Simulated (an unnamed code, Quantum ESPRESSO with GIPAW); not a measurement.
# Shieldings and field gradients in RbH2N

Wanted: NMR shieldings and quadrupolar couplings for each site of RbH2N.

Main program and level: Quantum ESPRESSO with GIPAW 8.0dev (patched build); DFT, PBE, plane-wave PAW (pslibrary 1.0.0 recipes), scalar-relativistic, GIPAW; a patched development version of the program.

### 1. Set-up

It takes space group P2_1/m (No. 11, monoclinic). The conventional cell has a = 4.841 Å, b = 3.947 Å, c = 6.412 Å, α = 90.00°, β = 98.92°, γ = 90.00°. Nearest to Rb lie 6 H at 2.89 to 3.05 Å and 6 N at 2.93 to 3.53 Å. Nearest to N lie 6 H at 1.03 to 3.22 Å and 6 Rb at 2.93 to 3.53 Å. Nearest to H lie 2 N at 1.03 to 3.00 Å and 5 H at 1.59 to 2.93 Å and 3 Rb at 2.89 to 3.05 Å. Farther neighbours and most contacts between anions are not listed.

The cell is a computed entry of the Materials Project; it need not be the form that is stable at ambient conditions.

This structure had its atoms relaxed beforehand (DFT, PBE, plane-wave PAW, default files (PAW set soft_2), scalar-relativistic, the unnamed code), starting from the database entry, since shieldings follow bond lengths closely.

### 2. Ground state

First the ground state. The response equations take the occupied wavefunctions as exact, so conv_thr is set much tighter than for an energy. No empty states are asked for: the response is solved without them. The mesh has a spacing of 0.34 Å⁻¹ at most. The PAW files were made with ld1.x from the pslibrary 1.0.0 recipes, with GIPAW reconstruction switched on.

Contents of scf.in:

```
&control
  calculation = 'scf'
  prefix = 'x'
  outdir = './tmp/'
  pseudo_dir = './'
/
&system
  ibrav = 0
  nat = 8
  ntyp = 3
  ecutwfc = 55
  ecutrho = 340
  nbnd = 16
/
&electrons
  conv_thr = 1.0d-10
  mixing_beta = 0.7
  electron_maxstep = 100
/
ATOMIC_SPECIES
  Rb 85.468 Rb.pbe-spn-kjpaw_psl.1.0.0-gipaw.UPF
  N 14.007 N.pbe-n-kjpaw_psl.1.0.0-gipaw.UPF
  H 1.008 H.pbe-kjpaw_psl.1.0.0-gipaw.UPF
CELL_PARAMETERS angstrom
  4.84114822 0.00000000 0.00000000
  0.00000000 3.94726191 0.00000000
  -0.99431757 0.00000000 6.33459268
ATOMIC_POSITIONS crystal
  Rb 0.79330839 0.75000000 0.69669744
  Rb 0.20669161 0.25000000 0.30330256
  N 0.71444066 0.75000000 0.23417173
  N 0.28555934 0.25000000 0.76582827
  H 0.33127543 0.04896486 0.86807488
  H 0.66872457 0.54896486 0.13192512
  H 0.66872457 0.95103514 0.13192512
  H 0.33127543 0.45103514 0.86807488
K_POINTS automatic
  4 5 3 1 1 1
```

Launch:

```bash
$ mpirun -np 4 pw.x -nk 4 -in scf.in > scf.out
```

What it wrote:

```text
using ibrav=0 with symmetry is DISCOURAGED, use correct ibrav instead

     bravais-lattice index     =            0
     lattice parameter (alat)  =       9.1484  a.u.
     unit-cell volume          =     816.8826 (a.u.)^3
     number of atoms/cell      =            8
     number of atomic types    =            3
     number of electrons       =        32.00
     number of Kohn-Sham states=           16
     kinetic-energy cutoff     =      55.0000  Ry
     charge density cutoff     =     340.0000  Ry
     scf convergence threshold =      1.0E-10
     mixing beta               =       0.7000
     number of iterations used =            8  plain     mixing
     Exchange-correlation= SLA-PW-PBX-PBC
                           (   1   4   3   4   0   0   0)
[...]
Rb                9.00    85.46800     Rb( 1.00)
     N                 5.00    14.00700     N ( 1.00)
     H                 1.00     1.00800     H ( 1.00)

      4 Sym. Ops., with inversion, found ( 2 have fractional translation)
[...]
number of k points=    18
[...]
Dense  grid:    86489 G-vectors     FFT dimensions: (  54,  48,  72)

     Smooth grid:    45081 G-vectors     FFT dimensions: (  45,  36,  60)

     Check: negative core charge=   -0.000004

     Initial potential from superposition of free atoms

     starting charge      31.9543, renormalised to      32.0000
     Starting wfcs are   28 randomized atomic wfcs

     Self-consistent Calculation

     iteration #  1     ecut=    55.00 Ry     beta= 0.70
     Davidson diagonalization with overlap
     ethr =  1.00E-02,  avg # of iterations =  2.0

     total energy              =    -540.30064889 Ry
     estimated scf accuracy    <       1.77351791 Ry

     iteration #  2     ecut=    55.00 Ry     beta= 0.70
     Davidson diagonalization with overlap
     ethr =  5.54E-03,  avg # of iterations =  4.1

     total energy              =    -540.59122576 Ry
     estimated scf accuracy    <       2.86366970 Ry

     iteration #  3     ecut=    55.00 Ry     beta= 0.70
     Davidson diagonalization with overlap
     ethr =  5.54E-03,  avg # of iterations =  2.4

     total energy              =    -541.11993669 Ry
     estimated scf accuracy    <       0.01569539 Ry

[...]
total energy              =    -541.12751579 Ry
[...]
iteration # 12     ecut=    55.00 Ry     beta= 0.70
     Davidson diagonalization with overlap
     ethr =  3.27E-11,  avg # of iterations =  2.4

     total energy              =    -541.12751579 Ry
     estimated scf accuracy    <          2.2E-10 Ry

     iteration # 13     ecut=    55.00 Ry     beta= 0.70
     Davidson diagonalization with overlap
     ethr =  6.72E-13,  avg # of iterations =  3.6

     End of self-consistent calculation
     [one-electron energies left out]

!    total energy              =    -541.12751579 Ry
     total all-electron energy =    -12148.812375 Ry
     estimated scf accuracy    <          5.9E-11 Ry

     The total energy is the sum of the following terms:
     one-electron contribution =     -39.42858354 Ry
     hartree contribution      =      32.87337062 Ry
     xc contribution           =     -53.19157580 Ry
     ewald contribution        =    -101.32498054 Ry
     one-center paw contrib.   =    -380.05574653 Ry

     convergence has been achieved in  13 iterations
[...]
JOB DONE.
```

It converged in 13 cycles to an estimated accuracy of 6e-11 Ry, on 18 irreducible k-points.

### 3. Magnetic response

A uniform field breaks periodicity, so gipaw.x applies it as a wave of small q and takes the limit. It solves for the first-order states, builds the induced current and gets the field at each nucleus by Biot–Savart; the PAW spheres add what the smooth waves miss near the nuclei. pawproj makes the reconstruction use the PAW data sets' own projectors.

Contents of nmr.in:

```
&inputgipaw
  job = 'nmr'
  prefix = 'x'
  tmp_dir = './tmp/'
  restart_mode = 'from_scratch'
  verbosity = 'low'
  q_gipaw = 0.01
  spline_ps = .true.
  conv_threshold = 1.0d-14
  use_nmr_macroscopic_shape = .true.
  pawproj(1) = .true.
  pawproj(2) = .true.
  pawproj(3) = .true.
/
```

Launch:

```bash
$ mpirun -np 4 gipaw.x -nk 2 -in nmr.in > nmr.out
```

What it wrote:

```text
[banner, memory and clock lines left out]
[a note of our patched build left out]

     Parallelizing q-star over 1 images

     IMPORTANT: XC functional enforced from input :
     Exchange-correlation= PBE
                           (   1   4   3   4   0   0   0)
     Any further DFT definition will be discarded
     Please, verify this is what you really want

     Check: negative core charge=   -0.000004
[...]
projs nearly linearly dependent: l=0  n1,n2= 1, 2  s=  0.99581283
[...]
projs nearly linearly dependent: l=0  n1,n2= 1, 2  s=  0.99968852
[...]
alpha_pv=     52.0166 eV

     spline_ps is .false., expect some extrapolation errors

     q-space interpolation up to    66.00 Rydberg

     GIPAW job: nmr
     NMR macroscopic correction: yes
             0.6667          0.0000          0.0000
             0.0000          0.6667          0.0000
             0.0000          0.0000          0.6667
[...]
Computing the magnetic susceptibility     isolve=0    ethr=  0.1000E-13
     Starting from scratch
     k-point #    1 of     9      pool #  1
[...]
End of magnetic susceptibility calculation

     f-sum rule (1st term):
           -33.9021          0.0000         -0.0073
             0.0000        -33.9882          0.0000
            -0.0078          0.0000        -33.9415

     f-sum rule (2nd term):
            -0.3264          0.0000          0.0057
             0.0000         -0.2583          0.0000
             0.0057          0.0000         -0.2944

     f-sum rule (should be   -34.2454):
           -34.2285          0.0000         -0.0016
             0.0000        -34.2465          0.0000
            -0.0021          0.0000        -34.2360

[... susceptibilities left out ...]
     Contributions to the NMR chemical shifts: -------------------------------

     Macroscopic shape contribution in ppm:                    7.55
             7.5790         -0.0000          0.0406
            -0.0000          7.4258         -0.0000
             0.0315         -0.0000          7.6523

     Core contribution in ppm:

     Atom  1  Rb  pos: (  0.650215  0.611517  0.911621)  core sigma:        3328.08
     Atom  2  Rb  pos: (  0.144397  0.203839  0.396868)  core sigma:        3328.08
     Atom  3  N   pos: (  0.666344  0.611517  0.306411)  core sigma:         235.78
     Atom  4  N   pos: (  0.128267  0.203839  1.002078)  core sigma:         235.78
     Atom  5  H   pos: (  0.152983  0.039924  1.135867)  core sigma:           0.00
     Atom  6  H   pos: (  0.641629  0.447602  0.172623)  core sigma:           0.00
     Atom  7  H   pos: (  0.641629  0.775433  0.172623)  core sigma:           0.00
     Atom  8  H   pos: (  0.152983  0.367754  1.135867)  core sigma:           0.00

     Bare contribution in ppm:

     Atom  1  Rb  pos: (  0.650215  0.611517  0.911621)  bare sigma:         102.18
[...]
Atom  2  Rb  pos: (  0.144397  0.203839  0.396868)  bare sigma:         102.18
[...]
Atom  3  N   pos: (  0.666344  0.611517  0.306411)  bare sigma:          28.16
[...]
Atom  4  N   pos: (  0.128267  0.203839  1.002078)  bare sigma:          28.16
[...]
Atom  5  H   pos: (  0.152983  0.039924  1.135867)  bare sigma:          24.57
[...]
Atom  6  H   pos: (  0.641629  0.447602  0.172623)  bare sigma:          24.57
[...]
Atom  7  H   pos: (  0.641629  0.775433  0.172623)  bare sigma:          24.57
[...]
Atom  8  H   pos: (  0.152983  0.367754  1.135867)  bare sigma:          24.57
[...]
Diamagnetic contribution in ppm:

     Atom  1  Rb  pos: (  0.650215  0.611517  0.911621)  dia sigma:         -15.99
[...]
Atom  2  Rb  pos: (  0.144397  0.203839  0.396868)  dia sigma:         -15.99
[...]
Atom  3  N   pos: (  0.666344  0.611517  0.306411)  dia sigma:           6.23
[...]
Atom  4  N   pos: (  0.128267  0.203839  1.002078)  dia sigma:           6.23
[...]
Atom  5  H   pos: (  0.152983  0.039924  1.135867)  dia sigma:           1.13
[...]
Atom  6  H   pos: (  0.641629  0.447602  0.172623)  dia sigma:           1.13
[...]
Atom  7  H   pos: (  0.641629  0.775433  0.172623)  dia sigma:           1.13
[...]
Atom  8  H   pos: (  0.152983  0.367754  1.135867)  dia sigma:           1.13
[...]
Paramagnetic contribution in ppm:

     Atom  1  Rb  pos: (  0.650215  0.611517  0.911621)  para sigma:       -1154.56
[...]
Atom  2  Rb  pos: (  0.144397  0.203839  0.396868)  para sigma:       -1154.56
[...]
Atom  3  N   pos: (  0.666344  0.611517  0.306411)  para sigma:         -44.61
[...]
Atom  4  N   pos: (  0.128267  0.203839  1.002078)  para sigma:         -44.61
[...]
Atom  5  H   pos: (  0.152983  0.039924  1.135867)  para sigma:           0.00
[...]
Atom  6  H   pos: (  0.641629  0.447602  0.172623)  para sigma:           0.00
[...]
Atom  7  H   pos: (  0.641629  0.775433  0.172623)  para sigma:           0.00
[...]
Atom  8  H   pos: (  0.152983  0.367754  1.135867)  para sigma:           0.00
[...]
Paramagnetic US occ-occ contribution in ppm:

     Atom  1  Rb  pos: (  0.650215  0.611517  0.911621)  para_oo sigma:          -1.64
[...]
Atom  2  Rb  pos: (  0.144397  0.203839  0.396868)  para_oo sigma:          -1.64
[...]
Atom  3  N   pos: (  0.666344  0.611517  0.306411)  para_oo sigma:          -0.11
[...]
Atom  4  N   pos: (  0.128267  0.203839  1.002078)  para_oo sigma:          -0.11
[...]
Atom  5  H   pos: (  0.152983  0.039924  1.135867)  para_oo sigma:           0.00
[...]
Atom  6  H   pos: (  0.641629  0.447602  0.172623)  para_oo sigma:           0.00
[...]
Atom  7  H   pos: (  0.641629  0.775433  0.172623)  para_oo sigma:           0.00
[...]
Atom  8  H   pos: (  0.152983  0.367754  1.135867)  para_oo sigma:           0.00
[...]
Paramagnetic US L_R Q_R contribution in ppm:

     Atom  1  Rb  pos: (  0.650215  0.611517  0.911621)  para_lq sigma:         722.12
[...]
Atom  2  Rb  pos: (  0.144397  0.203839  0.396868)  para_lq sigma:         722.12
[...]
Atom  3  N   pos: (  0.666344  0.611517  0.306411)  para_lq sigma:         -53.15
[...]
Atom  4  N   pos: (  0.128267  0.203839  1.002078)  para_lq sigma:         -53.15
[...]
Atom  5  H   pos: (  0.152983  0.039924  1.135867)  para_lq sigma:           0.00
[...]
Atom  6  H   pos: (  0.641629  0.447602  0.172623)  para_lq sigma:           0.00
[...]
Atom  7  H   pos: (  0.641629  0.775433  0.172623)  para_lq sigma:           0.00
[...]
Atom  8  H   pos: (  0.152983  0.367754  1.135867)  para_lq sigma:           0.00
[...]
Total NMR chemical shifts in ppm: ---------------------------------------
     (adopting the Simpson convention for anisotropy and asymmetry)-----------

     Atom  1  Rb  pos: (  0.650215  0.611517  0.911621)  Total sigma:        2987.74
          2973.9931          0.0000         -3.8282
             0.0000       2961.1353          0.0000
            -2.3844          0.0000       3028.0864

     Rb      1    anisotropy:     60.79    eta:    0.3129
[...]
Atom  2  Rb  pos: (  0.144397  0.203839  0.396868)  Total sigma:        2987.74
[... its tensor is left out ...]
     Atom  3  N   pos: (  0.666344  0.611517  0.306411)  Total sigma:         179.85
           194.7437          0.0000          4.8560
            -0.0000        167.7042         -0.0000
             2.1747         -0.0000        177.0973

     N       3    anisotropy:     23.35    eta:    0.5600
[...]
Atom  4  N   pos: (  0.128267  0.203839  1.002078)  Total sigma:         179.85
[... its tensor is left out ...]
     Atom  5  H   pos: (  0.152983  0.039924  1.135867)  Total sigma:          33.25
            29.5746         -1.5956          1.3232
            -0.7751         36.1904         -1.6890
             1.4764         -4.6818         33.9957

     H       5    anisotropy:      8.33    eta:    0.4762
[...]
Atom  6  H   pos: (  0.641629  0.447602  0.172623)  Total sigma:          33.25
[... its tensor is left out ...]
     Atom  7  H   pos: (  0.641629  0.775433  0.172623)  Total sigma:          33.25
[... its tensor is left out ...]
     Atom  8  H   pos: (  0.152983  0.367754  1.135867)  Total sigma:          33.25
[... its tensor is left out ...]
```

The f-sum rule is met to 0.017 of 34.2 (0.05 %). Converged shieldings require that this miss be small, but a small miss does not prove them.

From the symmetric part of each tensor, with principal values σ11 ≤ σ22 ≤ σ33: σ_iso is their mean, the span is σ33 − σ11 and the skew 3(σ_iso − σ22)/span. (gipaw.x prints an anisotropy in another convention.)

```tsv
site	atom no.	atoms in cell	σ_iso (ppm)	span (ppm)	skew
Rb	1	2	2980	67	0.63
N	3	2	172.3	27.5	0.38
H	5	4	25.70	9.70	0.46
```

The printed totals hold a macroscopic shape term of 7.6 ppm, which is taken off the shieldings here and below (some reference lines add a sphere's term back, as they say). It is the term of a spherical sample, from the valence susceptibility, a rough estimate, since the susceptibility converges slowly and lacks part of the PAW terms. Differences within the crystal don't depend on it, but shieldings of different compounds can't be compared to better than a few ppm without it.

In this run the largest span among the lighter atoms is that of N (site symmetry m), with principal values 160.3, 168.8 and 187.8 ppm. On H the most shielded direction lies 6° off its short bond to N.

How the isotropic values are made up (ppm). The core part is that of the free atom's core; bare is the current of the smooth valence states; the last two are what the PAW spheres add to the diamagnetic and the paramagnetic current:

```tsv
site	core	bare	reconstruction, dia	reconstruction, para
Rb	3328.1	102.2	-16.0	-434.1
N	235.8	28.2	6.2	-97.9
H	0.0	24.6	1.1	0.0
```

### 4. Quadrupolar couplings

2H, 14N and 87Rb have a quadrupole moment, which couples to the field gradient and broadens the lines. The gradient is a property of the ground-state density and needs no response; it is taken from a second code that counts the whole PAW charge. C_Q = eQV_zz/h, with Q = 0.00285783 barn for 2H, 0.02044 barn for 14N, 0.1335 barn for 87Rb.

This step: DFT, PBE, plane-wave PAW, default files (PAW set soft_2), scalar-relativistic, field gradients (unnamed code), on the same atoms.

Contents of input.yaml:

```yaml
crystal:
  lattice:
    - [4.8411482155, 0.0, 0.0]
    - [0.0, 3.94726191, 0.0]
    - [-0.994317566, 0.0, 6.3345926753]
  atoms:
    - { symbol: Rb, position: [0.793308391, 0.75, 0.6966974443] }
    - { symbol: Rb, position: [0.206691609, 0.25, 0.3033025557] }
    - { symbol: "N", position: [0.714440664, 0.75, 0.23417173] }
    - { symbol: "N", position: [0.285559336, 0.25, 0.76582827] }
    - { symbol: H, position: [0.3312754284, 0.0489648609, 0.8680748801] }
    - { symbol: H, position: [0.6687245716, 0.5489648609, 0.1319251199] }
    - { symbol: H, position: [0.6687245716, 0.9510351391, 0.1319251199] }
    - { symbol: H, position: [0.3312754284, 0.4510351391, 0.8680748801] }
kpoints:
  mp_grid: { grid: [4, 5, 3] }
scf:
  occupations: { method: fixed }
hamiltonian:
  xc: pbe
output:
  forces: false
  stress: false
  efg:
    quadrupole_moments_barn: { Rb: 0.1335, "N": 0.02044, H: 0.00285783 }
```

Launch:

```bash
$ dft run input.yaml --threads 4 --pin off --max-ram 8192MiB --backend cpu --events-out ev --progress --plain --runs-dir out
```

What it wrote:

```text
[... set-up, SCF cycles and energies left out ...]
--- PAW observables at the nuclei: V_zz in 10²¹ V/m², potentials from the cell's mean, atoms counted from 1 ---
  atom   1  Rb V_zz =    +0.616685   η = 0.8850   by run symmetry: allowed   C_q = +1.9907 MHz
  atom   2  Rb V_zz =    +0.616685   η = 0.8850   by run symmetry: allowed   C_q = +1.9907 MHz
  atom   3  N  V_zz =    -7.351482   η = 0.7810   by run symmetry: allowed   C_q = -3.6334 MHz
  atom   4  N  V_zz =    -7.351482   η = 0.7810   by run symmetry: allowed   C_q = -3.6334 MHz
  atom   5  H  V_zz =    +3.668639   η = 0.1196   by run symmetry: allowed   C_q = +0.2535 MHz
  atom   6  H  V_zz =    +3.668639   η = 0.1196   by run symmetry: allowed   C_q = +0.2535 MHz
  atom   7  H  V_zz =    +3.668639   η = 0.1196   by run symmetry: allowed   C_q = +0.2535 MHz
  atom   8  H  V_zz =    +3.668639   η = 0.1196   by run symmetry: allowed   C_q = +0.2535 MHz
[the lines on potentials at the nuclei are left out]
```

Run time: 1.1 s. Hardware: 4 threads; peak memory 0.36 GiB.

The same from gipaw.x, job efg, which warns that it leaves out the neighbours' augmentation charge. V_zz in 10²¹ V/m²:

```tsv
site	unnamed code	gipaw.x	η_Q, first	η_Q, second
Rb	0.617	0.551	0.89	0.97
N	-7.351	-7.272	0.78	0.77
H	3.669	3.892	0.12	0.13
```

Among gradients over 0.05 the ratio is farthest from one on Rb, by 11 %; the first column is used below.

Among nuclei of half-integer spin the second-order effect is largest for 87Rb on Rb (spin 3/2, C_Q 1.99 MHz): at 9.4 T it moves the centre of gravity of the MAS line by -7.2 ppm from δ_iso, and by a quarter of that at twice the field, by δ_Q = −(3/40)(C_Q/ν0)²(1 + η²/3)[I(I+1) − 3/4]/[I²(2I−1)²] × 10⁶ ppm with ν0 = 131.4 MHz.

(Continued in part 2 of 2.)

[Banner, clock, file and message-heading lines were taken out of the pw.x and gipaw.x logs.]

[Logs are printed without paths, hosts, clocks, repeated set-up lines and the standing remarks that a program may print on its own settings, such as how far it seeks lower states.]

[Hosts, paths, dates, database ids (printed as entryN), source tags and the programs' standing remarks are cut or masked in the printed files.]

[Where no reference line passes its bar on scatter, no shift is given, so a measured shift of this compound may stand uncompared.]
